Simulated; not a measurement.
# What goes wrong in a band-gap calculation: CrPbO4 (Crocoite), part 2 of 2

A sound LDA run on CrPbO4 (Crocoite) is set beside faulty ones.

DFT, LDA, plane waves, PAW.

So far. Step 2 (The sound run: LDA bands): The gap is indirect, with the least direct gap 0.08 eV higher.

### Step 5. Faulty input 3

Input file input.yaml:

```yaml
crystal:
  lattice:
    - [12.831240219, 0.0, 0.0]
    - [0.0, 14.040664923, 0.0]
    - [-9.9374217474, 0.0, 13.1399695074]
  atoms:
    - { symbol: Cr, position: [0.679, 0.1651, 0.799] }
    - { symbol: Cr, position: [0.321, 0.6651, 0.701] }
    - { symbol: Cr, position: [0.321, 0.8349, 0.201] }
    - { symbol: Cr, position: [0.679, 0.3349, 0.299] }
    - { symbol: Pb, position: [0.1756, 0.145, 0.7782] }
    - { symbol: Pb, position: [0.8244, 0.645, 0.7218] }
    - { symbol: Pb, position: [0.8244, 0.855, 0.2218] }
    - { symbol: Pb, position: [0.1756, 0.355, 0.2782] }
    - { symbol: O, position: [0.659, 0.0989, 0.9646] }
    - { symbol: O, position: [0.341, 0.5989, 0.5354] }
    - { symbol: O, position: [0.341, 0.9011, 0.0354] }
    - { symbol: O, position: [0.659, 0.4011, 0.4646] }
    - { symbol: O, position: [0.8622, 0.3461, 0.8753] }
    - { symbol: O, position: [0.1378, 0.8461, 0.6247] }
    - { symbol: O, position: [0.1378, 0.6539, 0.1247] }
    - { symbol: O, position: [0.8622, 0.1539, 0.3753] }
    - { symbol: O, position: [0.2006, 0.4982, 0.7466] }
    - { symbol: O, position: [0.7994, 0.9982, 0.7534] }
    - { symbol: O, position: [0.7994, 0.5018, 0.2534] }
    - { symbol: O, position: [0.2006, 0.0018, 0.2466] }
    - { symbol: O, position: [0.3923, 0.2173, 0.6113] }
    - { symbol: O, position: [0.6077, 0.7173, 0.8887] }
    - { symbol: O, position: [0.6077, 0.7827, 0.3887] }
    - { symbol: O, position: [0.3923, 0.2827, 0.1113] }
kpoints:
  mp_grid: { grid: [2, 2, 2] }
hamiltonian:
  xc: lda
scf:
  occupations: { method: fermi_dirac, width: 0.1 }
  n_extra_bands: 12
  max_iter: 50
output:
  eigenvalues: true
  forces: true
  stress: true
```

Started as:

```bash
$ dft run input.yaml --threads 24 --pin off --max-ram 82944MiB --backend cuda --events-out ev --progress --plain --runs-dir out --devices 1 --max-vram 78GiB
```

Numbers of over 12 decimals in the logs are rounded to 6 here.

What it wrote:

```text
scf.n_extra_bands = 12 over 104 filled bands (N_el = 208.0): the run solves 116 bands
GPUs: using 1 of 1 available (devices: 1).
Engine: dft, aarch64-unknown-linux-gnu
Pseudopotentials: kind: paw
Pseudopotential: Cr, paw, valence charge 14, recommended cutoff 420 eV (normal), Cr.paw
Pseudopotential: Pb, paw, valence charge 14, recommended cutoff 420 eV (normal), Pb.paw
Pseudopotential: O, paw, valence charge 6, recommended cutoff 420 eV (normal), O.paw
Functional definition: SPW92
  exchange = slater_x
  correlation = pw_c
device memory: the entry about to start is reckoned to put 23.9 GiB on a device that reports 181.7 GiB free (of which the cap on the GPU budget leaves the run 78.0 GiB)
GPU FFT provider: cuFFT
GPU libraries: cuBLAS 13.8.1, cuFFT 12.4.0, cuSOLVER 12.3.2
GPU matrix products: emulated (plane waves: as basis.precision tells), large ones in fixed point in workspaces of 1.00 GiB
Crystal: 24 atoms, lattice volume = 2367.286 Å³
Basis set: ecut = 420 eV, 46329 PW (Γ)
Bands: 116, of which v1, the nominal top of the filled ones, is band 104 counted from 1 (103 counted from 0)
Symmetry: 4 space group operations
Space group: P21/c (ITA 14), of the structure as read, at distance tolerance 1.3e-4 Å
k-points: 8
Non-local potential: Cr, projectors of the file, l = 0: 3, l = 1: 2, l = 2: 3, l = 3: 1
Non-local potential: Pb, projectors of the file, l = 0: 2, l = 1: 2, l = 2: 2, l = 3: 2
Non-local potential: O, projectors of the file, l = 0: 2, l = 1: 2, l = 2: 1
PAW form: soft (Blöchl's): semilocal exchange-correlation on the pseudo side does not see the compensation charge
PAW frozen core: Cr, regenerated for the run's functional, and the local potential with it (the file was generated under x = pbe(κ = 0.804, μ = 0.219515), c = pbe(β = 0.066725))
PAW frozen core: Pb, regenerated for the run's functional, and the local potential with it (the file was generated under x = pbe(κ = 0.804, μ = 0.219515), c = pbe(β = 0.066725))
PAW frozen core: O, regenerated for the run's functional, and the local potential with it (the file was generated under x = pbe(κ = 0.804, μ = 0.219515), c = pbe(β = 0.066725))
PAW one-centre angular grid: Cr, 590 points (default); XC on 64 Gauss nodes
PAW one-centre angular grid: Pb, 590 points (default); XC on 64 Gauss nodes
PAW one-centre angular grid: O, 110 points (default); XC on 64 Gauss nodes
Initial density: superposition of atomic densities (neutral atoms: chi_scale 0, normalization atom), corrected by the library's trained network
Initial wavefunctions: pseudopotential atomic-orbital guess
GPU buffer pool allocated for 1036800 grid points (all kernels)
GPU transforms: local potential and band sums: pruned to the plane-wave sphere, on 90×96×120
Functional: x = slater, c = lda
SCF iter   1: F=—  HF=-68470.292057 eV  |F-HF|=—  |Δ(HF+E_count)|=         —  Δρ=1.26e-1  dr2=7.96e2  ethr=1.77e-3  ⟨swp⟩=5.0  Hψ=3160  notcnv=0
preconditioner: auto → LDOS  [metal: Δε(μ)=0.001 eV  Ē_g=6.072 eV  σ=0.100 eV  W_gap=0.00  n_scr=236 (ndim 8)  ℏωp=10.1 eV  f_vac=0.594  D(μ)=132.54/eV (n_scr^D=1298)  β→1.0]
SCF iter   2: F=—  HF=-68547.691678 eV  |F-HF|=—  |Δ(HF+E_count)|=    7.74e1  Δρ=1.22e-1  dr2=9.34e2  ethr=1.77e-3  ⟨swp⟩=13.0  Hψ=7724  notcnv=0
SCF iter   3: F=—  HF=-68491.297435 eV  |F-HF|=—  |Δ(HF+E_count)|=    5.64e1  Δρ=1.19e-1  dr2=8.72e2  ethr=1.77e-3  ⟨swp⟩=3.2  Hψ=2139  notcnv=0
SCF iter   4: F=—  HF=-68466.044576 eV  |F-HF|=—  |Δ(HF+E_count)|=    2.53e1  Δρ=5.47e-2  dr2=1.16e2  ethr=1.77e-3  ⟨swp⟩=5.8  Hψ=2843  notcnv=0
SCF iter   5: F=—  HF=-68474.295076 eV  |F-HF|=—  |Δ(HF+E_count)|=    8.25e0  Δρ=4.91e-2  dr2=1.22e2  ethr=1.77e-3  ⟨swp⟩=2.4  Hψ=1799  notcnv=0
SCF iter   6: F=—  HF=-68463.991056 eV  |F-HF|=—  |Δ(HF+E_count)|=    1.03e1  Δρ=4.05e-2  dr2=8.35e1  ethr=1.77e-3  ⟨swp⟩=2.5  Hψ=1690  notcnv=0
SCF iter   7: F=—  HF=-68455.712197 eV  |F-HF|=—  |Δ(HF+E_count)|=    8.28e0  Δρ=3.14e-2  dr2=6.03e1  ethr=1.77e-3  ⟨swp⟩=2.8  Hψ=1824  notcnv=0
SCF iter   8: F=—  HF=-68447.705833 eV  |F-HF|=—  |Δ(HF+E_count)|=    8.01e0  Δρ=2.94e-2  dr2=4.99e1  ethr=1.77e-3  ⟨swp⟩=3.2  Hψ=1885  notcnv=0
SCF iter   9: F=—  HF=-68447.229303 eV  |F-HF|=—  |Δ(HF+E_count)|=   4.77e-1  Δρ=3.08e-2  dr2=4.10e1  ethr=1.77e-3  ⟨swp⟩=1.8  Hψ=1450  notcnv=1
SCF iter  10: F=—  HF=-68446.677096 eV  |F-HF|=—  |Δ(HF+E_count)|=   5.52e-1  Δρ=4.10e-2  dr2=1.40e2  ethr=1.77e-3  ⟨swp⟩=2.4  Hψ=1513  notcnv=0  recentre
[...]
SCF iter  46: F=—  HF=-68445.245451 eV  |F-HF|=—  |Δ(HF+E_count)|=   2.06e-7  Δρ=3.10e-6  dr2=4.47e-7  ethr=5.30e-10  ⟨swp⟩=21.5  Hψ=2810  notcnv=0
SCF iter  47: F=—  HF=-68445.245451 eV  |F-HF|=—  |Δ(HF+E_count)|=   9.22e-8  Δρ=2.08e-6  dr2=1.89e-7  ethr=2.15e-10  ⟨swp⟩=16.8  Hψ=1655  notcnv=1
SCF iter  48: F=—  HF=-68445.245451 eV  |F-HF|=—  |Δ(HF+E_count)|=   7.95e-8  Δρ=1.72e-6  dr2=1.21e-7  ethr=9.07e-11  ⟨swp⟩=3.6  Hψ=3506  notcnv=0
SCF iter  49: F=—  HF=-68445.245455 eV  |F-HF|=—  |Δ(HF+E_count)|=   4.30e-6  Δρ=1.37e-4  dr2=3.11e-4  ethr=4.81e-11  ⟨swp⟩=15.5  Hψ=6901  notcnv=0  recentre
SCF iter  50: F=—  HF=-68445.245455 eV  |F-HF|=—  |Δ(HF+E_count)|=   1.64e-7  Δρ=1.38e-4  dr2=3.12e-4  ethr=5.81e-11  ⟨swp⟩=1.0  Hψ=1888  notcnv=0
Error: did not converge after 50 iterations: dr2 = 3.12e-4 (threshold 1.00e-7), under the density mixer `msr1`, which `scf.mixing.algorithm: auto` chose by the deck's other keys (type `scf.mixing.algorithm: msr1` to keep it); the highest band holds charge, and too few bands can keep an SCF from converging: raise `scf.n_extra_bands` (try 128 bands in all); raise `scf.max_iter`, which need not help a stalled SCF, or ad [...]
```

Elapsed: 5.5 s, on 1 × NVIDIA GB200 (shared by 2 runs) with 24 threads of Arm Neoverse V2, shared host; peak memory 1.5 GiB.

What is the fault?

Residual by cycle:

cycle, log10 residual and a bar from the least value:
```
        1        2.9 ##############################
        5        2.1 ###########################
       10        2.1 ############################
       14       -0.4 ###################
       19       -1.9 ###############
       23       -4.1 #######
       28       -4.8 #####
       32       -3.6 #########
       37       -3.9 ########
       41       -4.1 #######
       46       -6.3 
       50       -3.5 #########
```

No converged result was reached; the numbers in the log don't describe the system.

After 50 cycles the residual stands at 3.1e-4, against 1.4e-4 at cycle 26 and a least value of 1.2e-7. The cap of 50 cycles in the input ended the loop.

The program's message: “Error: did not converge after 50 iterations: dr2 = 3.12e-4 (threshold 1.00e-7), under the density mixer `msr1`, which `scf.mixing.algorithm: auto` chose by the deck's other keys (type `scf.mixing.algo …”

The fault: lattice typed in bohr. The numbers were read as ångström, so the cell is 1.89 times too long in every direction and the atoms are nearly free.

### Step 6. Faulty input 4

Input file input.yaml:

```yaml
crystal:
  lattice:
    - [6.79, 0.0, 0.0]
    - [0.0, 7.43, 0.0]
    - [-5.2586571924, 0.0, 6.9533725059]
  atoms:
    - { symbol: Cr, position: [0.6827455781, 0.1648256637, 0.7987421291] }
    - { symbol: Cr, position: [0.3172544219, 0.6648256637, 0.7012578709] }
    - { symbol: Cr, position: [0.3172544219, 0.8351743363, 0.2012578709] }
    - { symbol: Cr, position: [0.6827455781, 0.3351743363, 0.2987421291] }
    - { symbol: Pb, position: [0.1871410961, 0.1341125341, 0.7842370291] }
    - { symbol: Pb, position: [0.8128589039, 0.6341125341, 0.7157629709] }
    - { symbol: Pb, position: [0.8128589039, 0.8658874659, 0.2157629709] }
    - { symbol: Pb, position: [0.1871410961, 0.3658874659, 0.2842370291] }
    - { symbol: O, position: [0.6494316439, 0.0945511798, 0.9623487129] }
    - { symbol: O, position: [0.3505683561, 0.5945511798, 0.5376512871] }
    - { symbol: O, position: [0.3505683561, 0.9054488202, 0.0376512871] }
    - { symbol: O, position: [0.6494316439, 0.4054488202, 0.4623487129] }
    - { symbol: O, position: [0.8549356126, 0.3467126587, 0.8754310506] }
    - { symbol: O, position: [0.1450643874, 0.8467126587, 0.6245689494] }
    - { symbol: O, position: [0.1450643874, 0.6532873413, 0.1245689494] }
    - { symbol: O, position: [0.8549356126, 0.1532873413, 0.3754310506] }
    - { symbol: O, position: [0.1828208078, 0.5129152685, 0.7454805302] }
    - { symbol: O, position: [0.8171791922, 1.0129152685, 0.7545194698] }
    - { symbol: O, position: [0.8171791922, 0.4870847315, 0.2545194698] }
    - { symbol: O, position: [0.1828208078, -0.0129152685, 0.2454805302] }
    - { symbol: O, position: [0.4038137271, 0.2105375638, 0.6106746281] }
    - { symbol: O, position: [0.5961862729, 0.7105375638, 0.8893253719] }
    - { symbol: O, position: [0.5961862729, 0.7894624362, 0.3893253719] }
    - { symbol: O, position: [0.4038137271, 0.2894624362, 0.1106746281] }
kpoints:
  mp_grid: { grid: [4, 4, 4] }
  band_path:
    path:
      - [0.0, 0.0, 0.0]
      - [0.0, 0.5, 0.0]
      - [0.0, 0.5, 0.5]
      - [0.0, 0.0, 0.5]
      - [-0.5, 0.0, 0.5]
      - [-0.5, 0.5, 0.5]
      - [-0.5, 0.5, 0.0]
      - [-0.5, 0.0, 0.0]
      - [-0.5, 0.0, 0.25]
    npoints: 1
hamiltonian:
  xc: lda
scf:
  occupations: { method: fermi_dirac, width: 0.02 }
  n_extra_bands: 12
  max_iter: 60
output:
  eigenvalues: true
  forces: true
  stress: true
basis:
  ecutwfc: 100
```

What it wrote:

```text
Warning: basis.ecutwfc = 100 eV is below the records' recommended 420 eV, and the density's cutoff is lower with it unless basis.ecutrho_ratio is high enough to keep the records' density cutoff: compare with a run at a higher cutoff
[...]
GPUs: using 1 of 1 available (devices: 1).
[...]
Crystal: 24 atoms, lattice volume = 350.796 Å³
Basis set: ecut = 100 eV, 803 PW (Γ)
Bands: 116, of which v1, the nominal top of the filled ones, is band 104 counted from 1 (103 counted from 0)
Symmetry: 4 space group operations
[...]
k-points: 30 of 64
[...]
SCF iter   1: F=—  HF=-67216.723750 eV  |F-HF|=—  |Δ(HF+E_count)|=         —  Δρ=6.95e-1  dr2=1.10e3  ethr=1.77e-3  ⟨swp⟩=8.8  Hψ=17671  notcnv=0  defer=1
[...]
SCF iter   6: F=—  HF=-66549.864946 eV  |F-HF|=—  |Δ(HF+E_count)|=   1.15e-2  Δρ=7.19e-4  dr2=3.63e-3  ethr=2.41e-5  ⟨swp⟩=4.0  Hψ=5989  notcnv=0  defer=127
[...]
SCF iter   9: F=—  HF=-66549.865408 eV  |F-HF|=—  |Δ(HF+E_count)|=   1.12e-3  Δρ=2.27e-5  dr2=2.78e-6  ethr=1.83e-8  ⟨swp⟩=2.4  Hψ=5078  notcnv=0  defer=120
[...]
SCF iter  11: F=-66549.865432 eV  HF=-66549.865432 eV  |F-HF|=8.44e-10  |Δ(HF+E_count)|=   1.35e-8  Δρ=1.07e-6  dr2=5.37e-9  ethr=4.81e-11  ⟨swp⟩=12.2  Hψ=15455  notcnv=0
SCF 1 converged in 11 iterations: F = -66549.865432 eV  dr2 = 5.37e-9
[...]
SCF converged after 11 iterations
[...]
-0.000000     -90.767307       0.000000
       -3.539157       0.000000     -85.094865
  P = ⅓ Tr σ = -90.2478 GPa (-902.478 kbar)
--- Band table (eV; the first three rows and the last of 30) ---
[...]
```

It took 2.1 s on 1 × NVIDIA GB200 (shared by 2 runs) with 24 threads; peak memory 1.2 GiB; 3.7 s of CPU time.

It printed:

```
Fermi energy     : 9.940 eV
pressure         : -90.25 GPa
gap              : 1.550 eV
least direct gap : 1.959 eV
```

Q: What is wrong here?

The run ended normally, though the input holds a fault or crude settings.

The fault: cutoff far too low. The basis can't hold the pseudo-orbitals, so levels and energy are far off. The gap by band count reads 1.55 eV against 1.75 eV.

### Step 7. Outcome

| Property | Result |
| --- | --- |
| sound run | gap 1.75 eV |
| a key or word of another program | refused |
| a charged cell | converged |
| lattice typed in bohr | not converged |
| cutoff far too low | converged, gap 1.55 eV |

**Reading.** 1 of the 4 faulty inputs ran to the end and printed a gap: a normal exit is no proof of a sound input, and warnings, forces and pressure in the log are worth a look.

[Paths, hosts, dates, memory and timing lines, banners, echoed tables and standing remarks are left out of the program output.]

[Logs are printed without paths, hosts, clocks, repeated set-up lines and the standing remarks that a program may print on its own settings, such as how far it seeks lower states.]

[Runs of the session that timed out or met a known fault of the program may be left out.]

[Cells called generated may have been cut or substituted from an entry of the Crystallography Open Database or the Materials Project.]

[Hosts, paths, dates, database ids (printed as entryN), source tags and the programs' standing remarks are cut or masked in the printed files.]
